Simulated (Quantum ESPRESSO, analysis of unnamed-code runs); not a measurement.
Computed results, one entry a study.

**Vibrations at C_N in AlN (P6_3mc) from displaced atoms (Quantum ESPRESSO)**

The cell holds 128 atoms: 64 Al, 63 N and 1 C. Cell: a = 14.788 Å, b = 14.788 Å, c = 11.841 Å, α = 125.2°, β = 125.2°, γ = 94.4°. It derives from AlN. Nearest the centre at fractional (0.554, 0.637, 0.750): C121 at 0.03 Å, Al51 at 1.89 Å, Al102 at 1.90 Å, Al117 at 1.91 Å, Al55 at 1.91 Å, Al114 at 3.04 Å, N109 at 3.13 Å, N32 at 3.13 Å. The cell carries charge −1.

* method: Quantum ESPRESSO plane-wave DFT, PBE, GBRV 1.5 PBE potentials; relaxation of all atoms of a defect supercell at fixed charge in a uniform background (and 2 further levels or steps)
* program: Quantum ESPRESSO 7.5 and analysis of the unnamed code runs 0.2.0
* settings of one run: cutoff 612.256 eV, 264 bands, valence N: 5.0, Al: 3.0, C: 4.0 e, potential kinds N: us, Al: us, C: us
* cost: 31 runs, 54 min in all on 4 MPI ranks of Arm Neoverse V2, shared host (the runs of this entry)
* notes: The cell carries charge −1 in a uniform background. The program’s warnings: negative rho. Limits: harmonic modes at zero temperature, one cell at the zone centre, and PBE’s own bond lengths, which move frequencies by a few per cent; hydrogen in a bridge or a short hydrogen bond is strongly anharmonic, and modes on the outer displaced atoms depend on the cut.
* atoms displaced: 5
* highest modes: 825, 822, 773, 541 cm⁻¹
* highest mode lies on: C121, share 0.80

The highest mode lies at 825 cm⁻¹, with a share of 0.80 on C121. In the relaxed cell the nearest neighbours of C121 are Al117 at 1.90 Å, Al102 at 1.90 Å and Al55 at 1.90 Å.

[Hosts, paths, dates, database ids (printed as entryN), source tags and the programs' standing remarks are cut or masked in the printed files.]
